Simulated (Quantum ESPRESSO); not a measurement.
## CuCl (Nantokite): zone-centre phonons

Which modes does CuCl (Nantokite) have at the zone centre?

Calculated with Quantum ESPRESSO 7.5; DFT LDA, scalar-relativistic, plane waves, PseudoDojo norm-conserving pseudopotentials.

This is a report of a sequence of runs, with most program output left out.

The database entry behind the starting cell differs from later determinations by our own check (0.1 to 0.3 % short, probably kX units), so it need not match the best structure at ambient conditions.

In doubt: a PseudoDojo file used here is known to give poor structures and forces, which bears on pressures, cells, forces and phonons.

### Step 1. Set-up

The structure is cubic, space group F-43m (No. 216). The conventional cell has a = 5.406 Å, b = 5.406 Å, c = 5.406 Å, α = 90.00°, β = 90.00°, γ = 90.00°. Cu has 4 Cl at 2.34 Å nearest. Nearest to Cl lie 4 Cu at 2.34 Å. Farther neighbours and most contacts between anions are not listed.

### Step 2. A first look

A cheap run with smearing and empty bands tells whether the crystal has a gap, which decides between fixed occupations and smearing later on.

File probe.in:

```
&CONTROL
  calculation = 'scf'
  prefix      = 'x'
  outdir      = './tmp'
  pseudo_dir  = './pseudo'
  tprnfor     = .true.
  tstress     = .true.
  verbosity   = 'high'
/
&SYSTEM
  ibrav       = 0
  nat         = 2
  ntyp        = 2
  ecutwfc     = 92.0
  occupations = 'smearing'
  smearing    = 'gaussian'
  degauss     = 0.01
/
&ELECTRONS
  conv_thr         = 1.0d-07
  mixing_beta      = 0.7
  electron_maxstep = 100
/
ATOMIC_SPECIES
 Cu     63.5460  Cu.upf
 Cl     35.4500  Cl.upf
CELL_PARAMETERS angstrom
     0.000000000    2.702850000    2.702850000
     2.702850000    0.000000000    2.702850000
     2.702850000    2.702850000    0.000000000
ATOMIC_POSITIONS crystal
 Cu     0.000000000   0.000000000   0.000000000
 Cl     0.250000000   0.250000000   0.250000000
K_POINTS automatic
 6 6 6 0 0 0
```

The run is started by

```bash
> OMP_NUM_THREADS=1 mpirun -n 4 pw.x -nk 4 -in probe.in > probe.out
```

Elapsed: 3.6 s, on 4 MPI ranks of Intel Xeon 6975P-C (Granite Rapids), shared host.

Read from the output:

- volume per atom: 19.75 Å³
- pressure: -6.285 GPa
- gap on the k-mesh: 0.3877 eV

A gap of 0.39 eV opens on this mesh, so the crystal is taken as an insulator; the start stands at -6.3 GPa.

### Step 3. Relaxing the cell and atoms

The relaxation runs at a cutoff a fifth above that of the response, since stress converges more slowly with the basis than frequencies do. Forces and stress are brought to rest with tight thresholds.

File relax.in:

```
&CONTROL
  calculation   = 'vc-relax'
  prefix        = 'x'
  outdir        = './tmp'
  pseudo_dir    = './pseudo'
  tprnfor       = .true.
  tstress       = .true.
  forc_conv_thr = 2.0d-05
  etot_conv_thr = 1.0d-07
  nstep         = 40
/
&SYSTEM
  ibrav       = 0
  nat         = 2
  ntyp        = 2
  ecutwfc     = 110
  occupations = 'fixed'
  nbnd        = 15
/
&ELECTRONS
  conv_thr         = 1.0d-11
  mixing_beta      = 0.7
  electron_maxstep = 100
/
&IONS
/
&CELL
  press_conv_thr = 0.2
/
ATOMIC_SPECIES
 Cu     63.5460  Cu.upf
 Cl     35.4500  Cl.upf
CELL_PARAMETERS angstrom
     0.000000000    2.702850000    2.702850000
     2.702850000    0.000000000    2.702850000
     2.702850000    2.702850000    0.000000000
ATOMIC_POSITIONS crystal
 Cu     0.000000000   0.000000000   0.000000000
 Cl     0.250000000   0.250000000   0.250000000
K_POINTS automatic
 10 10 10 0 0 0
```

The run is started by

```bash
> OMP_NUM_THREADS=1 mpirun -n 4 pw.x -nk 4 -in relax.in > relax.out
```

Elapsed: 67 s, on 4 MPI ranks.

Step by step:

| step | energy less that of the first step (eV) | largest force (eV/Å) | pressure (GPa) | volume (Å³) |
| --- | --- | --- | --- | --- |
| 1 | 0.0000 | 0.0000 | -6.27 | 39.49 |
| 2 | -0.0435 | 0.0000 | -4.85 | 38.24 |
| 3 | -0.0841 | 0.0000 | -2.14 | 36.42 |
| 4 | -0.0916 | 0.0000 | 0.42 | 35.10 |
| 5 | -0.0918 | 0.0000 | -0.03 | 35.31 |
| 6 | -0.0918 | 0.0000 | 0.00 | 35.30 |
| 7 | -0.0917 | 0.0000 | -0.01 | 35.30 |

| conventional cell, symmetrised | before | after | change |
| --- | --- | --- | --- |
| a (Å) | 5.406 | 5.207 | -3.7 % |
| b (Å) | 5.406 | 5.207 | -3.7 % |
| c (Å) | 5.406 | 5.207 | -3.7 % |
| volume (Å³/atom) | 19.75 | 17.65 | -10.6 % |

Final coordinates:

```xyz
2
Lattice="0.0000 2.6037 2.6037 2.6037 0.0000 2.6037 2.6037 2.6037 0.0000" Properties=species:S:1:pos:R:3 pbc="T T T"
Cu    0.0000    0.0000    0.0000
Cl    1.3018    1.3018    1.3018
```

The last row of the table of steps is pw.x's closing run on a basis chosen anew for the final cell, so its energy can jump.

Numbers from this step:

```yaml
volume_per_atom: 17.65 Å³
pressure: -0.005 GPa
gap_on_the_k_mesh: 0.6202 eV
```

The volume changes by -10.6 % from the cell with which this run began.

### Step 4. Self-consistent run for the response

Perturbation theory inherits every error of the wavefunctions, so the threshold is set near the limit of the arithmetic. With a gap, occupations are fixed, which also allows the response to an electric field.

File scf.in:

```
&CONTROL
  calculation = 'scf'
  prefix      = 'x'
  outdir      = './tmp'
  pseudo_dir  = './pseudo'
  tprnfor     = .true.
  tstress     = .true.
/
&SYSTEM
  ibrav       = 0
  nat         = 2
  ntyp        = 2
  ecutwfc     = 92.0
  occupations = 'fixed'
  nbnd        = 15
/
&ELECTRONS
  conv_thr         = 1.0d-12
  mixing_beta      = 0.7
  electron_maxstep = 100
/
ATOMIC_SPECIES
 Cu     63.5460  Cu.upf
 Cl     35.4500  Cl.upf
CELL_PARAMETERS angstrom
     0.000000000    2.603666753    2.603666753
     2.603666753    0.000000000    2.603666753
     2.603666753    2.603666753    0.000000000
ATOMIC_POSITIONS crystal
 Cu     0.000000000   0.000000000   0.000000000
 Cl     0.250000000   0.250000000   0.250000000
K_POINTS automatic
 10 10 10 0 0 0
```

The run is started by

```bash
> OMP_NUM_THREADS=1 mpirun -n 4 pw.x -nk 4 -in scf.in > scf.out
```

Run time: 10 s. Hardware: 4 MPI ranks; 40 s of CPU time.

Read from the output:

| Item | Value |
| --- | --- |
| pressure | -0.01400 GPa |
| gap on the k-mesh | 0.6203 eV |

The cell stands at -0.014 GPa, close enough for phonons.

### Step 5. Zone-centre response

At q = 0 one unit cell holds all displacements; symmetry groups them into irreducible representations that are solved one by one. The response to a field gives ε∞ and the Born charges, which polar modes need.

File ph.in:

```
phonons
&INPUTPH
  prefix = 'x'
  outdir = './tmp'
  fildyn = 'g.dyn'
  tr2_ph = 1.0d-18
  epsil  = .true.
/
0.000000000000 0.000000000000 0.000000000000
```

The run is started by

```bash
> OMP_NUM_THREADS=1 mpirun -n 4 ph.x -nk 4 -in ph.in > ph.out
```

Run time: 4.3 min. Hardware: 4 MPI ranks; 17 min of CPU time.

Numbers from this step:

- miss of the charge sum rule: 0.003710 e
- largest acoustic frequency at the zone centre before the sum rule: 1.94 cm⁻¹
- highest optical zone-centre mode (no LO-TO term): 191.4 cm⁻¹
- lowest optical zone-centre mode: 191.4 cm⁻¹
- mean high-frequency dielectric constant: 6.090
- largest Born charge in size (third of the trace): 1.045 e

Born charge (rows field, columns displacement), before the sum rule (e), principal values of the symmetric part by kind of site:

| atom | atoms with these values | low | middle | high | mean |
| --- | --- | --- | --- | --- | --- |
| Cu1 | 1 | 1.04 | 1.04 | 1.04 | 1.04 |
| Cl2 | 1 | -1.04 | -1.04 | -1.04 | -1.04 |

In full for Cu1:

```
1.04 0.00 0.00
0.00 1.04 0.00
0.00 0.00 1.04
```

High-frequency dielectric tensor:

```
6.09 0.00 0.00
0.00 6.09 0.00
0.00 0.00 6.09
```

The acoustic modes at Γ come out as far as 1.9 cm⁻¹ from zero, where they should vanish, a small numerical error; the Born charges miss their sum rule by 0.0037 e, which is good.

### Step 6. Modes with the sum rule

A rigid shift of the crystal must cost nothing, but grids and finite bases break this; the acoustic sum rule is imposed before the matrix is diagonalised again. With Born charges the intensities follow, and the static dielectric tensor.

File dynmat.in:

```
&INPUT
  fildyn = 'g.dyn'
  asr    = 'simple'
  fileig = 'dynmat.eig'
  lperm  = .true.
/
```

The run is started by

```bash
> dynmat.x -in dynmat.in > dynmat.out
```

Wall time 0.68 s (1 thread).

Read from the output:

```
mean static dielectric constant : 7.909
```

Unit eigenvectors of the mass-weighted matrix after the sum rule; no LO-TO term. Modes at Γ, with each element's share of the kinetic energy:

| mode | frequency (cm⁻¹) | symmetry | Cu % | Cl % |
| --- | --- | --- | --- | --- |
| 1 | 0.0 | acoustic | 64 | 36 |
| 2 | 0.0 | acoustic | 64 | 36 |
| 3 | 0.0 | acoustic | 64 | 36 |
| 4 | 191.4 | T2 | 36 | 64 |
| 5 | 191.4 | T2 | 36 | 64 |
| 6 | 191.4 | T2 | 36 | 64 |

Displacements in mode 5 (191.4 cm⁻¹), the largest set to 1:
```
Cu1  0.00 -0.56  0.00
Cl2  0.00  1.00  0.00
```

Degenerate modes summed, no LO-TO term. Infrared lines, with heights relative to the strongest:

| position (cm⁻¹) | lines merged | label | IR intensity, relative |
| --- | --- | --- | --- |
| 191 | 3 | T2 | 100 |

Static dielectric tensor (ions relaxed, fixed cell):

```
7.91 0.00 0.00
0.00 7.91 0.00
0.00 0.00 7.91
```

The rule moves no optical mode by more than 0.1 cm⁻¹.

### Step 7. The LO-TO splitting (1 0 0)

A longitudinal polar mode sets up a macroscopic field that stiffens it; the term hangs on the direction from which q goes to zero.

File dynmat.in:

```
&INPUT
  fildyn = 'g.dyn'
  asr    = 'simple'
  fileig = 'dynmat.eig'
  q(1)   = 1.0
  q(2)   = 0.0
  q(3)   = 0.0
/
```

The run is started by

```bash
> dynmat.x -in dynmat.in > dynmat.out
```

Elapsed: 0.67 s, on 1 thread.

Numbers from this step:

```yaml
highest_mode_moved_by_the_lo_to_term: 218.1 cm⁻¹
```

Zone-centre frequencies as printed; negative means imaginary. Modes:

| mode | frequency (cm⁻¹) |
| --- | --- |
| 1 | 0 |
| 2 | 0 |
| 3 | 0 |
| 4 | 191.4 |
| 5 | 191.4 |
| 6 | 218.1 |

The field moves one mode, from 191 to 218 cm⁻¹; the others stay.

### Step 8. What came out

```
space group after relaxation                                                            : F-43m
volume per atom                                                                         : 17.7 Å³
gap on the k-mesh                                                                       : 0.620 eV
highest optical zone-centre mode (no LO-TO term)                                        : 191.4 cm⁻¹
highest mode moved by the LO-TO term (probably not converged in the k mesh)             : 218.1 cm⁻¹
mean high-frequency dielectric constant (probably not converged in the k mesh)          : 6.09
largest Born charge in size (third of the trace) (probably not converged in the k mesh) : 1.04 e
mean static dielectric constant (probably not converged in the k mesh)                  : 7.91
imaginary optical modes at the zone centre (no q mesh in this session)                  : none
```

In words: At the LDA level the optical modes of CuCl (Nantokite) at the zone centre (no LO-TO term) lie at 191 cm⁻¹. Along the directions run, the highest mode that the macroscopic field moves lies at 218 cm⁻¹. Lattice motion raises the mean dielectric constant from 6.090 to 7.909. ε∞, the Born charges and what follows from them are probably not converged in the k mesh. The Lyddane-Sachs-Teller relation holds: (ωLO/ωTO)² is 1.30 and ε₀/ε∞ is 1.30. Left out of this account: PBE with PseudoDojo NC, since it is gradient-corrected and no frozen-mode check or second program bears its response out; PBEsol with PseudoDojo NC, since it is gradient-corrected and no frozen-mode check or second program bears its response out. What is said of the levels holds for those shown. These are harmonic frequencies at zero temperature: anharmonic shifts and linewidths and thermal expansion are left out. PseudoDojo's copper file is known to give flawed pressures and energies in pw.x.

[Host names and launcher messages were left out of these logs when they were recorded.]

[Logs are printed without paths, hosts, clocks, repeated set-up lines and the standing remarks that a program may print on its own settings, such as how far it seeks lower states.]

[Hosts, paths, dates, database ids (printed as entryN), source tags and the programs' standing remarks are cut or masked in the printed files.]
